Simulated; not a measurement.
# I_N in Li9S3N (Pm-3m): charge-transition levels and formation energies

Wanted: the transition levels of a substitutional impurity in Li9S3N (Pm-3m), from a cell of 104 host atoms with 1 N taken out and 1 I put in.

Program: an electronic-structure code. Level of theory: place-levels on PBEsol runs: charge-transition levels and formation energies with image-charge correction and potential alignment at the atomic sites. Results are calculated unless marked as measured.

Report form: the programs' logs are mostly left out.

### 1. The structure

The cell holds 104 atoms: 72 Li, 24 S, 7 N and 1 I. Cell: a = 10.909 Å, b = 10.909 Å, c = 10.909 Å, α = 90.0°, β = 90.0°, γ = 90.0°. It derives from Li9S3N (space group Pm-3m). Nearest the centre at fractional (0.500, 0.500, 0.500): I104 at 0.00 Å, Li3 at 2.05 Å, Li27 at 2.05 Å, Li19 at 2.05 Å, Li60 at 2.05 Å, Li93 at 2.05 Å, Li69 at 2.05 Å, Li44 at 2.05 Å.

The host's dielectric constants go in as inputs: 4.54 for the electrons alone, 11.18 with the ions, from a response run on this crystal (DFPT, PBEsol) at that run's own cell.

The cell's shortest repeat is 10.9 Å.

### 2. What was run first

Levels follow from differences of total energies between charge states, each relaxed by itself.

Each atom starts 0.05 Å or so off its site in a random direction: a symmetric start keeps its symmetry, and would miss off-centre moves and Jahn–Teller distortions. Forces are taken at one point at (¼, ¼, ¼). The cell holds 1 electron fewer than the neutral one, with a uniform background that keeps it neutral on the whole. The electron count is odd, so at least one spin is unpaired; this run locks the moment at 1 μB.

The sampling was tested on the host first: at the k-points planned (1x1x1 shifted 0.25 0.25 0.25) its energy lies 0.000 eV an atom from the dense-mesh value, under the bound of 0.02 eV set for this test; that bounds the host's error, not the defect's.

One state's input; the others differ in charge, spin, start and seed, and in occupations where the table says so.

qp1_M1.relax/input.yaml reads:

```yaml
crystal:
  lattice:
    - [10.90945604, 0.0, 0.0]
    - [0.0, 10.90945604, 0.0]
    - [0.0, 0.0, 10.90945604]
  atoms:
    - { symbol: Li, position: [0.39151863, 0.10848137, 0.39151863] }
    - { symbol: Li, position: [0.10848137, 0.10848137, 0.10848137] }
    - { symbol: Li, position: [0.39151863, 0.39151863, 0.39151863] }
    - { symbol: Li, position: [0.10848137, 0.39151863, 0.10848137] }
    - { symbol: Li, position: [0.39151863, 0.10848137, 0.10848137] }
    - { symbol: Li, position: [0.39151863, 0.39151863, 0.10848137] }
    - { symbol: Li, position: [0.25, 0.25, 0.25] }
    - { symbol: Li, position: [0.10848137, 0.39151863, 0.39151863] }
    - { symbol: Li, position: [0.10848137, 0.10848137, 0.39151863] }
    - { symbol: S, position: [0.25, 0.25, 0.0] }
    - { symbol: S, position: [0.0, 0.25, 0.25] }
    - { symbol: S, position: [0.25, 0.0, 0.25] }
    - { symbol: "N", position: [0.0, 0.0, 0.0] }
    - { symbol: Li, position: [0.39151863, 0.10848137, 0.89151863] }
    - { symbol: Li, position: [0.10848137, 0.10848137, 0.60848137] }
    - { symbol: Li, position: [0.39151863, 0.39151863, 0.89151863] }
    - { symbol: Li, position: [0.10848137, 0.39151863, 0.60848137] }
    - { symbol: Li, position: [0.39151863, 0.10848137, 0.60848137] }
    - { symbol: Li, position: [0.39151863, 0.39151863, 0.60848137] }
    - { symbol: Li, position: [0.25, 0.25, 0.75] }
    - { symbol: Li, position: [0.10848137, 0.39151863, 0.89151863] }
    - { symbol: Li, position: [0.10848137, 0.10848137, 0.89151863] }
    - { symbol: S, position: [0.25, 0.25, 0.5] }
    - { symbol: S, position: [0.0, 0.25, 0.75] }
    - { symbol: S, position: [0.25, 0.0, 0.75] }
    - { symbol: "N", position: [0.0, 0.0, 0.5] }
    - { symbol: Li, position: [0.39151863, 0.60848137, 0.39151863] }
    - { symbol: Li, position: [0.10848137, 0.60848137, 0.10848137] }
    - { symbol: Li, position: [0.39151863, 0.89151863, 0.39151863] }
    - { symbol: Li, position: [0.10848137, 0.89151863, 0.10848137] }
    - { symbol: Li, position: [0.39151863, 0.60848137, 0.10848137] }
    - { symbol: Li, position: [0.39151863, 0.89151863, 0.10848137] }
    - { symbol: Li, position: [0.25, 0.75, 0.25] }
    - { symbol: Li, position: [0.10848137, 0.89151863, 0.39151863] }
    - { symbol: Li, position: [0.10848137, 0.60848137, 0.39151863] }
    - { symbol: S, position: [0.25, 0.75, 0.0] }
    - { symbol: S, position: [0.0, 0.75, 0.25] }
    - { symbol: S, position: [0.25, 0.5, 0.25] }
    - { symbol: "N", position: [0.0, 0.5, 0.0] }
    - { symbol: Li, position: [0.39151863, 0.60848137, 0.89151863] }
    - { symbol: Li, position: [0.10848137, 0.60848137, 0.60848137] }
    - { symbol: Li, position: [0.39151863, 0.89151863, 0.89151863] }
    - { symbol: Li, position: [0.10848137, 0.89151863, 0.60848137] }
    - { symbol: Li, position: [0.39151863, 0.60848137, 0.60848137] }
    - { symbol: Li, position: [0.39151863, 0.89151863, 0.60848137] }
    - { symbol: Li, position: [0.25, 0.75, 0.75] }
    - { symbol: Li, position: [0.10848137, 0.89151863, 0.89151863] }
    - { symbol: Li, position: [0.10848137, 0.60848137, 0.89151863] }
    - { symbol: S, position: [0.25, 0.75, 0.5] }
    - { symbol: S, position: [0.0, 0.75, 0.75] }
    - { symbol: S, position: [0.25, 0.5, 0.75] }
    - { symbol: "N", position: [0.0, 0.5, 0.5] }
    - { symbol: Li, position: [0.89151863, 0.10848137, 0.39151863] }
    - { symbol: Li, position: [0.60848137, 0.10848137, 0.10848137] }
    - { symbol: Li, position: [0.89151863, 0.39151863, 0.39151863] }
    - { symbol: Li, position: [0.60848137, 0.39151863, 0.10848137] }
    - { symbol: Li, position: [0.89151863, 0.10848137, 0.10848137] }
    - { symbol: Li, position: [0.89151863, 0.39151863, 0.10848137] }
    - { symbol: Li, position: [0.75, 0.25, 0.25] }
    - { symbol: Li, position: [0.60848137, 0.39151863, 0.39151863] }
    - { symbol: Li, position: [0.60848137, 0.10848137, 0.39151863] }
    - { symbol: S, position: [0.75, 0.25, 0.0] }
    - { symbol: S, position: [0.5, 0.25, 0.25] }
    - { symbol: S, position: [0.75, 0.0, 0.25] }
    - { symbol: "N", position: [0.5, 0.0, 0.0] }
    - { symbol: Li, position: [0.89151863, 0.10848137, 0.89151863] }
    - { symbol: Li, position: [0.60848137, 0.10848137, 0.60848137] }
    - { symbol: Li, position: [0.89151863, 0.39151863, 0.89151863] }
    - { symbol: Li, position: [0.60848137, 0.39151863, 0.60848137] }
    - { symbol: Li, position: [0.89151863, 0.10848137, 0.60848137] }
    - { symbol: Li, position: [0.89151863, 0.39151863, 0.60848137] }
    - { symbol: Li, position: [0.75, 0.25, 0.75] }
    - { symbol: Li, position: [0.60848137, 0.39151863, 0.89151863] }
    - { symbol: Li, position: [0.60848137, 0.10848137, 0.89151863] }
    - { symbol: S, position: [0.75, 0.25, 0.5] }
    - { symbol: S, position: [0.5, 0.25, 0.75] }
    - { symbol: S, position: [0.75, 0.0, 0.75] }
    - { symbol: "N", position: [0.5, 0.0, 0.5] }
    - { symbol: Li, position: [0.89151863, 0.60848137, 0.39151863] }
    - { symbol: Li, position: [0.60848137, 0.60848137, 0.10848137] }
    - { symbol: Li, position: [0.89151863, 0.89151863, 0.39151863] }
    - { symbol: Li, position: [0.60848137, 0.89151863, 0.10848137] }
    - { symbol: Li, position: [0.89151863, 0.60848137, 0.10848137] }
    - { symbol: Li, position: [0.89151863, 0.89151863, 0.10848137] }
    - { symbol: Li, position: [0.75, 0.75, 0.25] }
    - { symbol: Li, position: [0.60848137, 0.89151863, 0.39151863] }
    - { symbol: Li, position: [0.60848137, 0.60848137, 0.39151863] }
    - { symbol: S, position: [0.75, 0.75, 0.0] }
    - { symbol: S, position: [0.5, 0.75, 0.25] }
    - { symbol: S, position: [0.75, 0.5, 0.25] }
    - { symbol: "N", position: [0.5, 0.5, 0.0] }
    - { symbol: Li, position: [0.89151863, 0.60848137, 0.89151863] }
    - { symbol: Li, position: [0.60848137, 0.60848137, 0.60848137] }
    - { symbol: Li, position: [0.89151863, 0.89151863, 0.89151863] }
    - { symbol: Li, position: [0.60848137, 0.89151863, 0.60848137] }
    - { symbol: Li, position: [0.89151863, 0.60848137, 0.60848137] }
    - { symbol: Li, position: [0.89151863, 0.89151863, 0.60848137] }
    - { symbol: Li, position: [0.75, 0.75, 0.75] }
    - { symbol: Li, position: [0.60848137, 0.89151863, 0.89151863] }
    - { symbol: Li, position: [0.60848137, 0.60848137, 0.89151863] }
    - { symbol: S, position: [0.75, 0.75, 0.5] }
    - { symbol: S, position: [0.5, 0.75, 0.75] }
    - { symbol: S, position: [0.75, 0.5, 0.75] }
    - { symbol: I, position: [0.5, 0.5, 0.5] }
  host:
    repeats: [2, 2, 2]
    atoms:
      - { symbol: Li, position: [0.78303726, 0.21696274, 0.78303726] }
      - { symbol: Li, position: [0.21696274, 0.21696274, 0.21696274] }
      # ... 11 more atoms of the perfect host
total_charge: 1
basis:
  ecutwfc: 420
  xc_grid: 2
hamiltonian:
  xc: pbesol
kpoints:
  mp_grid: { grid: [1, 1, 1], shift: [0.25, 0.25, 0.25] }
magnetization:
  spin_polarized: true
  initial_magnetization: 1
  spin_locking: { lock_magnetization: hard }
scf:
  occupations: { method: fixed }
  max_iter: 100
output:
  forces: true
  charged_corrections:
    epsilon: 4.54
    static_epsilon: 11.18
    defect_position: [0.5, 0.5, 0.5]
relax:
  f_tol: 0.02
  max_steps: 80
  random_displacement: { amplitude: 0.05, seed: 9116 }
checkpoint:
  write: "../qp1_M1.relax.run"
  compress: false
  write_wavefunctions: true
  write_every: 100000
```

Started as:

```sh
dft run input.yaml --threads 4 --pin off --max-ram 7536MiB --backend cpu --events-out ev --progress --plain --runs-dir out
```

The relaxed structure is kept and the sampling changed to a 2×2×2 shifted mesh.

The run of this state that the levels use, under PBEsol:

qp1_M1.point/input.yaml reads:

```yaml
crystal:
  checkpoint: "../qp1_M1.relax.run"
  host: checkpoint
total_charge: 1
basis:
  ecutwfc: 420
  xc_grid: 2
hamiltonian:
  xc: pbesol
kpoints:
  mp_grid: { grid: [2, 2, 2], shift: [0.5, 0.5, 0.5] }
magnetization:
  spin_polarized: true
  initial_magnetization: 1
  spin_locking: { lock_magnetization: hard }
scf:
  occupations: { method: fermi_dirac, width: 0.01 }
  max_iter: 100
output:
  forces: true
  eigenvalues: true
  charged_corrections:
    epsilon: 4.54
    static_epsilon: 11.18
    defect_position: [0.5, 0.5, 0.5]
  eigenstates: { localisation: true }
  populations: true
  efg: {}
checkpoint:
  read: "../qp1_M1.relax.run"
  write: "../qp1_M1.point.run"
  compress: false
  write_wavefunctions: false
  write_every: 100000
```

Relaxations under PBEsol at one point at (¼, ¼, ¼); times on 4 threads of Intel Xeon Platinum 8223CL at 3.00GHz (Skylake/Cascade Lake), shared host:

```csv
charge,moment (μB),occupations,outcome,steps,largest displacement against the far atoms (Å),time
0,0,fixed,converged,7,0.51,2.1 min
+1,1,fixed,converged,8,0.51,3.8 min
+2,0,fixed,converged,6,0.51,78 s
0,2,fixed,converged,5,0.49,2.5 min
```

Single points under PBEsol at a 2×2×2 shifted mesh; times on 4 threads of Intel Xeon Platinum 8223CL at 3.00GHz (Skylake/Cascade Lake), shared host:

```csv
charge,moment (μB),occupations,outcome,time
0,0,fermi-dirac,converged,98 s
+1,1,fermi-dirac,converged,3.6 min
+2,0,fermi-dirac,converged,97 s
0,2,fermi-dirac,converged,4.1 min
```

Distances (Å) from I104 to the nearest atoms after relaxation with PBEsol:

```csv
charge,moment (μB),1.,2.,3.,4.,5.,6.
0,0,Li 2.54,Li 2.54,Li 2.54,Li 2.54,Li 2.55,Li 2.55
0,2,Li 2.53,Li 2.53,Li 2.53,Li 2.53,Li 2.53,Li 2.54
+1,1,Li 2.55,Li 2.55,Li 2.55,Li 2.55,Li 2.55,Li 2.55
+2,0,Li 2.56,Li 2.56,Li 2.56,Li 2.56,Li 2.56,Li 2.56
```

### 3. place-levels, PBEsol

A charged cell interacts with its images and the background, and its potential has another zero than the host's. place-levels removes the first by a point-charge model, screened by the static dielectric constant since the ions have relaxed around the charge, and the second by comparing potentials at atoms far from the defect.

The host is a run of the defect-free crystal in the same cutoffs, grids and k-points, so that basis and sampling errors cancel in part in the differences. Its band edges come from a run of the primitive cell that searches the zone for them. Chemical potentials are energies per atom of N (N2 molecule) and I (solid I2 (Cmce)), run with the same functional and cutoff.

levels.point.yaml reads:

```yaml
host:
  run: host.point.run
  levels_from: { run: edges.point.run }
states: [q0.point.run, qp1_M1.point.run, qp2.point.run, q0_M2.point.run]
geometry_from:
  q0.point.run: q0.relax.run
  qp1_M1.point.run: qp1_M1.relax.run
  qp2.point.run: qp2.relax.run
  q0_M2.point.run: q0_M2.relax.run
  host.point.run: host.relax.run
chemical_potentials:
  "N":
    energy: -378.471758
    dataset: "<sha256 of the dataset>"
  I:
    energy: -7432.288513
    dataset: <sha256 of the dataset>
epsilon: 4.54
static_epsilon: 11.18
vertical:
  - { from: qp1_M1.point.run, to: qp1_M1.point_neutral.run }
  - { from: qp2.point.run, to: qp2.point_neutral.run }
```

Started as:

```sh
dft place-levels levels.point.yaml -- --threads 4 --pin off --max-ram 7536MiB
```

Wall time 0.68 s (4 threads of Intel Xeon Platinum 8223CL at 3.00GHz (Skylake/Cascade Lake), shared host).

Under PBEsol the gap is 2.37 eV, (+2/+1) 2.37, (+1/0) 2.45 (outside the gap) (with band filling) eV.

Levels between the charges placed, in eV above the valence top:

```csv
,gap (eV),(+2/+1),(+1/0)
PBEsol,2.37,2.37,2.45
```

Corrections by state:

```csv
charge,moment (μB),image terms and alignment (eV),band filling (eV),ε used,"over the lowest of its charge, as the program ranks them, band filling apart (eV)"
+2,0.0,1.242,-,11.18,0.000
+1,1.0,0.485,-,11.18,0.000
0,2.0,0.000,-0.187,-,0.000
0,0.0,0.000,-,-,0.033
```

The charged structures listed were also run neutral, and place-levels reads from each pair, by the potential or the spins, how wide the charge is by which they differ; that can be the carrier of either run.

```csv
charge,rms radius (Å),spread where it is widest against the cell (Å),wide from (Å),reading
+2,6.2,3.60,1.89,wide
+1,6.7,4.19,1.89,wide
```

The neutral runs of these pairs need not share the spin of the lowest neutral state, and very wide values only mean spread over the cell.

From the program's caveats on the states, each cut to its opening words:

- charge +2: it parts from the run at its places by a charge that spreads by about 3.6 Å along one vector (1.9 Å or more is wide), by its potential at epsilon 4.54, taken [...]
- charge +2: its alignment with the host at atomic sites is doubtful: the mean over the far sites moves by +0.0925 eV from their farther parts to their nearer, more than [...]
- charge +2: its displacements don't fall off away from the defect: farther atoms stand 0.047 Å off the host's places
- charge +1 (1 μB): it parts from the run at its places by a charge that spreads by about 4.2 Å along one vector (1.9 Å or more is wide), by its potential at epsilon 4.54, taken [...]
- charge +1 (1 μB): its alignment with the host at atomic sites is doubtful: the mean over the far sites moves by +0.0808 eV from their farther parts to their nearer, more than [...]
- charge +1 (1 μB), 0 (2 μB): its displacements don't fall off away from the defect: farther atoms stand 0.049 Å off the host's places
- charge 0 (2 μB): a band-filling correction moves a carrier to the host's band edge, which changes its energy by -0.187 eV
- charge 0: its alignment with the host at atomic sites is doubtful: the mean over the far sites moves by +0.0562 eV from their farther parts to their nearer, more than [...]
- charge 0: its displacements don't fall off away from the defect: farther atoms stand 0.053 Å off the host's places

Formation energies (eV), elemental references (Δμ(N) = 0.00 eV, Δμ(I) = 0.00 eV):

```csv
charge,Fermi level at the valence top,at the conduction bottom
+2,-1.16,3.57
+1,1.21,3.57
0,3.65,3.65
```

### 4. Effect of the sampling

The relaxations' own energies give the levels at their sampling, for comparison.

levels.relax_mesh.yaml reads:

```yaml
host:
  run: host.relax.run
  levels_from: { run: edges.relax.run }
states: [q0.relax.run, qp1_M1.relax.run, qp2.relax.run, q0_M2.relax.run]
chemical_potentials:
  "N":
    energy: -378.471758
    dataset: "<sha256 of the dataset>"
  I:
    energy: -7432.288513
    dataset: <sha256 of the dataset>
```

Started as:

```sh
dft place-levels levels.relax_mesh.yaml -- --threads 4 --pin off --max-ram 7536MiB
```

Wall time 0.26 s (4 threads).

Levels between neighbouring charges, in eV above the valence top:

```csv
,gap (eV),(+2/+1),(+1/0)
"one point at (¼, ¼, ¼)",2.37,2.36,2.45
a 2×2×2 shifted mesh,2.37,2.37,2.45
```

Going from one point at (¼, ¼, ¼) to a 2×2×2 shifted mesh moves the levels that carry no band-filling term by up to 0.00 eV and formation energies against the elements by up to 0.00 eV; band-filling terms, which differ between samplings, are in these energies.

### 5. place-levels, LDA

LDA on the same structure is run to see how far the result rests on the functional, though not on the errors that semilocal functionals share; the sampling changes too, to one point at (¼, ¼, ¼), so differences hold both changes.

qp1_M1.lda/input.yaml, as its differences from qp1_M1.point/input.yaml of step 2:

```diff
@@ -8,5 +8,5 @@
 hamiltonian:
-  xc: pbesol
+  xc: lda
 kpoints:
-  mp_grid: { grid: [2, 2, 2], shift: [0.5, 0.5, 0.5] }
+  mp_grid: { grid: [1, 1, 1], shift: [0.25, 0.25, 0.25] }
 magnetization:
@@ -28,5 +28,8 @@
   efg: {}
+  band_densities: [{ bands: [v1, v1] }, { bands: [c1, c1] }]
+  write_density: true
+  write_potential: true
+  volumetric_format: npy
 checkpoint:
-  read: "../qp1_M1.relax.run"
-  write: "../qp1_M1.point.run"
+  write: "../qp1_M1.lda.run"
   compress: false
```

The job ended after 70 s (4 threads; peak memory 3.9 GiB; 4.5 min of CPU time).

levels.lda.yaml reads:

```yaml
host:
  run: host.lda.run
  levels_from: { run: edges.lda.run }
states: [q0.lda.run, qp1_M1.lda.run, qp2.lda.run, q0_M2.lda.run]
geometry_from:
  q0.lda.run: q0.relax.run
  qp1_M1.lda.run: qp1_M1.relax.run
  qp2.lda.run: qp2.relax.run
  q0_M2.lda.run: q0_M2.relax.run
  host.lda.run: host.relax.run
chemical_potentials:
  "N":
    energy: -373.57575
    dataset: "<sha256 of the dataset>"
  I:
    energy: -7355.860241
    dataset: <sha256 of the dataset>
```

Started as:

```sh
dft place-levels levels.lda.yaml -- --threads 4 --pin off --max-ram 7536MiB
```

Run time: 0.46 s. Hardware: 4 threads.

Under LDA the gap is 2.36 eV, (+2/+1) 2.39 (outside the gap), (+1/0) 2.42 (outside the gap) (with band filling) eV.

### 6. The ladder

Levels between neighbouring charges, in eV above each run's own valence top:

```csv
,gap (eV),(+2/+1),(+1/0),CPU time a state at this stage (restarts are quicker than cold starts)
"PBEsol, 2×2×2 shifted mesh",2.37,2.37,2.45,11 min
"LDA on PBEsol structures, (¼, ¼, ¼)",2.36,2.39,2.42,3.1 min
```

### 7. Results

```
gap of the host                                                             : 2.37 eV (PBEsol)
level (plus 2/plus 1)                                                       : 2.37 eV above the valence top, at the conduction bottom
level (plus 1/0)                                                            : 2.45 eV above the valence top, past the conduction bottom (2.63 eV above the valence top without the band-filling term)
lowest of the charges placed, just above the valence top (0.02 eV)          : +2
lowest of the charges placed, just below the conduction bottom (0.02 eV)    : +2
lowest formation energy at mid-gap of the charges run, elemental references : 1.21 eV
```

Of the charges placed (0, +1 and +2), +2 is the lowest from 0.02 eV above the valence top to 0.02 eV below the conduction bottom, a gap of 2.37 eV. (+2/+1) lies 0.00 eV from a band edge, less than the doubt on such levels. Charges above +2 and below 0 were not placed, so these runs say nothing of levels that involve them. States placed: +2 at 0 μB; +1 at 1 μB; 0 at 2 μB and 0 μB. Other spin states or structures, where not listed, weren't placed. The program finds carriers beyond a band edge of the host and adds a band-filling term at charge 0 (-0.19 eV); steps to such a charge show no bound level, and a defect level inside a band would be read the same way. I is taken at its element; compounds, which aren't counted here, bound the chemical potentials and would shift these formation energies. Going from one point at (¼, ¼, ¼) to a 2×2×2 shifted mesh moves the levels that carry no band-filling term by up to 0.00 eV and formation energies against the elements by up to 0.00 eV; band-filling terms, which differ between samplings, are in these energies. The program doubts the alignment of potentials for at least one state, a sign that the cell is small. Keep in mind: PBEsol makes the gap too small and tends to spread out bound carriers; where a gas molecule sets a chemical potential or the host's formation energy, its binding is uncorrected; spin–orbit coupling, which can matter with heavy atoms, is left out.

[Logs are printed without paths, hosts, clocks, repeated set-up lines and the standing remarks that a program may print on its own settings, such as how far it seeks lower states.]

[Hosts, paths, dates, database ids (printed as entryN), source tags and the programs' standing remarks are cut or masked in the printed files.]

[Where a table of states has a column of steps, it counts the stored structures, which are thinned; the runs took as many ionic steps or more.]

[A defect's name tells the site on which it was built; relaxed atoms can leave that site.]

[For some hosts the program warned that the k-mesh of the response run may be too coarse for force constants and the static dielectric constant; such warnings are not shown here.]
